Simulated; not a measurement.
Records of electronic-structure calculations.

### Zr2Ni (I4/mcm): Migdal–Eliashberg transition temperature

Symmetry: I4/mcm, No. 140, tetragonal system. Conventional cell: a = 6.366 Å, b = 6.366 Å, c = 5.080 Å, α = 90.00°, β = 90.00°, γ = 90.00°. Nearest to Zr lie 4 Ni at 2.70 Å and 3 Zr at 2.93 to 2.98 Å. Ni has 2 Ni at 2.54 Å and 8 Zr at 2.70 Å nearest. Farther neighbours are not listed.

* method: DFT LDA, scalar-relativistic, plane waves, PAW; PAW set soft_1
* program: unnamed code
* settings of one run: cutoff 420 eV, 6×6×6 k-mesh, Methfessel-Paxton occupations, smearing width 0.2 eV, 16×16×16 scattering mesh, 2×2×2 q-mesh, PAW set soft 1
* cost: 8 runs, 23 min in all on 8 threads of Arm Neoverse V2, shared host (the runs of this entry)
* notes: In doubt: the program doubts the meshes or the phonons of the coupling sums (in some of the runs), which bears on λ, Tc and transport values. This run has no spin polarisation, although Ni can carry a moment. The program’s warnings: phonon interpolation lacks quadrupole term and vibrations at or below zero. The resistivity is not converged: the component that moves most changes by 16 % between the two finest meshes at 300 K. By the run’s own test λ is not converged in the fine mesh: it moves by 9 % between the two finest. The run’s transport test calls it not converged in the mesh; ρ(300 K) moves by 16 % in the component that moves most. These meshes are coarse. μ* is a typed number, phonons are harmonic, and spin fluctuations are left out; at μ* = 0.13 McMillan’s formula turns 1 % in λ into about 2.5 % in Tc.
* meshes: q 2×2×2, k 6×6×6, scattering 16×16×16
* coupling constant λ: 0.764
* log mean phonon energy ħω_log: 14.2 meV
* Allen–Dynes Tc at μ* = 0.1: 7.31 K
* Allen–Dynes Tc at μ* = 0.13: 5.77 K
* anisotropic Eliashberg Tc at μ* = 0.1: 7.3 K
* anisotropic Eliashberg Tc at μ* = 0.13: 5.67 K

In the last run (LDA, q 2×2×2, k 6×6×6, scattering 16×16×16), with λ = 0.76 and ħω_log = 14.2 meV, Tc at μ* = 0.13 is 5.6 K by McMillan's formula, 5.8 K by Allen and Dynes's and 5.7 K by the anisotropic Eliashberg equations. Raising μ* from 0.10 to 0.16 lowers the Allen–Dynes value from 7.3 to 4.4 K.

[Hosts, paths, dates, database ids (printed as entryN), source tags and the programs' standing remarks are cut or masked in the printed files.]
